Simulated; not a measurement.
**Magnetic state of EuZn2Sb2 from several starts**

Does EuZn2Sb2 prefer parallel or opposed moments?

Method: PBE with U = 6 eV on Eu f; plane-wave spin-polarised DFT, collinear, PAW, self-consistent single point; PAW set soft_1.

The experiments to compare with:

“Observation of paramagnetic spin-degeneracy lifting in EuZn2Sb2” (2024, arxiv:2407.14481) reports for EuZn2Sb2, trigonal, by SQUID magnetisation (single crystal grown from Zn-Sb flux, 1.72 K): moment (saturated moment per Eu, field in ab plane above 3.4 T) 6.59 μB [field-polarised saturation moment converted from 70 emu/g, not the zero-field ordered …].

Most raw output is cut from this account.

## (1) Set-up

It takes space group P-3m1 (No. 164, trigonal). The conventional cell has a = 4.511 Å, b = 4.511 Å, c = 7.523 Å, α = 90.00°, β = 90.00°, γ = 120.00°. Nearest to Eu lie 6 Sb at 3.29 Å. Nearest to Zn lie 4 Sb at 2.70 to 2.79 Å. Nearest to Sb lie 4 Zn at 2.70 to 2.79 Å and 3 Eu at 3.29 Å. Farther neighbours are not listed.

## (2) Start 1: ferro +

The first start has every moment pointing the same way.

File input.yaml:

```yaml
crystal:
  lattice:
    - [4.5108652591, 0.0, 0.0]
    - [-2.2554326296, 3.9065239075, 0.0]
    - [0.0, 0.0, 7.52254615]
  atoms:
    - { symbol: Eu, position: [0.0, 0.0, 0.0], spin: 7.0 }
    - { symbol: Zn, position: [0.66666667, 0.33333333, 0.36150299] }
    - { symbol: Zn, position: [0.33333333, 0.66666667, 0.63849701] }
    - { symbol: Sb, position: [0.66666667, 0.33333333, 0.73257433] }
    - { symbol: Sb, position: [0.33333333, 0.66666667, 0.26742567] }
magnetization:
  spin_polarized: true
kpoints:
  mp_grid: { grid: [8, 8, 4] }
hamiltonian:
  xc: pbe
  hubbard:
    sites: [{ species: Eu, l: f, u_eff: 6.0 }]
    projectors: ortho-atomic
  pseudopotentials: { kind: paw, paw: { folder: soft_1 } }
scf:
  occupations: { method: fermi_dirac, width: 0.05 }
  lower_state_search: "off"
checkpoint:
  write: ground.run
  compress: false
  write_wavefunctions: false
  write_every: 100000
```

The run is started by

```sh
dft run input.yaml --threads 4 --pin off --max-ram 8192MiB --backend cpu --events-out ev --progress --plain --runs-dir out
```

Elapsed: 16 s, on 4 threads of Arm Neoverse V1, shared host; peak memory 0.74 GiB; 58 s of CPU time.

Site moment by atom:

| atom | site moment (μB) |
| --- | --- |
| Eu1 | 6.94 |
| Zn2 | -0.01 |
| Zn3 | -0.01 |
| Sb4 | -0.02 |
| Sb5 | -0.02 |

The run ends ferromagnetic, with moments up to 6.94 μB.

## (3) Order 2, typed as antiferro q=(0,1/2,0) +−

Wavevectors q are in fractions of the reciprocal vectors of the first cell as typed.

Now an order with opposed moments, at the same cutoff and smearing.

The cell is doubled to 10 atoms to hold this order.

input.yaml, the sections that differ from step 2:

```yaml
crystal:
  lattice:
    - [4.5108652591, 0.0, 0.0]
    - [-4.5108652592, 7.813047815, 0.0]
    - [0.0, 0.0, 7.52254615]
  atoms:
    - { symbol: Eu, position: [0.0, 0.0, 0.0], spin: 7.0 }
    - { symbol: Eu, position: [0.0, 0.5, 0.0], spin: -7.0 }
    - { symbol: Zn, position: [0.66666667, 0.166666665, 0.36150299] }
    - { symbol: Zn, position: [0.66666667, 0.666666665, 0.36150299] }
    - { symbol: Zn, position: [0.33333333, 0.333333335, 0.63849701] }
    - { symbol: Zn, position: [0.33333333, 0.833333335, 0.63849701] }
    - { symbol: Sb, position: [0.66666667, 0.166666665, 0.73257433] }
    - { symbol: Sb, position: [0.66666667, 0.666666665, 0.73257433] }
    - { symbol: Sb, position: [0.33333333, 0.333333335, 0.26742567] }
    - { symbol: Sb, position: [0.33333333, 0.833333335, 0.26742567] }
kpoints:
  mp_grid: { grid: [8, 4, 4] }
# magnetization, hamiltonian, scf, checkpoint: as in step 2
```

It took 33 s on 4 threads; peak memory 2.1 GiB; 2.1 min of CPU time.

Site moment by atom:

| atom | site moment (μB) |
| --- | --- |
| Eu1 | 6.95 |
| Eu2 | -6.95 |
| Zn3 | 0.00 |
| Zn4 | 0.00 |
| Zn5 | 0.00 |
| Zn6 | 0.00 |
| Sb7 | 0.00 |
| Sb8 | 0.00 |
| Sb9 | 0.00 |
| Sb10 | 0.00 |

The run ends antiferromagnetic, with moments up to 6.95 μB.

## (4) The states side by side

Lowest of the starts tried; no proof of the ground state. Ranking, by row:

| typed order | final state | order kept | energy over the lowest (meV an atom) | energy (meV a magnetic atom) | largest moment (μB) | net moment (μB a cell) | atoms |
| --- | --- | --- | --- | --- | --- | --- | --- |
| ferro + | ferromagnetic | yes | 0 | 0 | 6.941 | 6.995 | 5 |
| antiferro q=(0,1/2,0) +- | antiferromagnetic | yes | 0.045 | 0.225 | 6.946 | 0 | 10 |

## (5) What came out

* lowest state found: ferromagnetic (typed ferro +)
* largest site moment in that state: 6.94 μB
* net moment a cell in that state: 6.99 μB
* next state: antiferromagnetic, 0.225 meV a magnetic atom higher

In words: Of the runs that finished, the ferromagnetic state from the start «ferro +» lies lowest, with moments up to 6.94 μB, 0.22 meV a magnetic atom below the next, an antiferromagnetic state. The two lowest states lie so close that the mesh, the functional or spin–orbit coupling could swap them. The moments on Eu change by no more than 1 % between the orders, so they keep their size. These are free energies at a smearing of 0.05 eV; extrapolated to zero width the step to the next state is 0.0213 meV a magnetic atom.

Caveats: Only free energies at a smearing of 0.05 eV are compared; with states at the Fermi level the differences shift at zero width. Only 2 distinct end states were reached, which is no proof of the ground state: further patterns and wavevectors are not in the ranking. Computed site moments are spin alone, and a bulk measurement is set against the net moment of the parallel state; measured ones hold the orbital part as well. The cell is a computed entry of a database, at its computed volume; whether it is the phase that this substance takes at low temperature was not checked, so the results belong to this structure alone. The program's own search for lower states was off in the run that this rests on. The 4f shell is half filled, so it carries no orbital moment to first order.

Calculation against experiment:

```
                                     quantity  measured  PBE with U = 6 eV on Eu f
moment (net of the parallel state, a Eu) (μB)      6.59              6.99 (+6.1 %)
```

Measured values from arxiv:2407.14481 (2024).

Verdict: The moment is off by +6.1 %. No cell relaxation is part of this session.

[Logs and program files are shortened in this print: banners, set-up blocks, solver, clock and traceback lines can be left out without a mark of their own.]

[Logs are printed without paths, hosts, clocks, repeated set-up lines and the standing remarks that a program may print on its own settings, such as how far it seeks lower states.]

[Hosts, paths, dates, database ids (printed as entryN), source tags and the programs' standing remarks are cut or masked in the printed files.]

[Where a cell is said to come from a database of computed structures, the database is the Materials Project.]
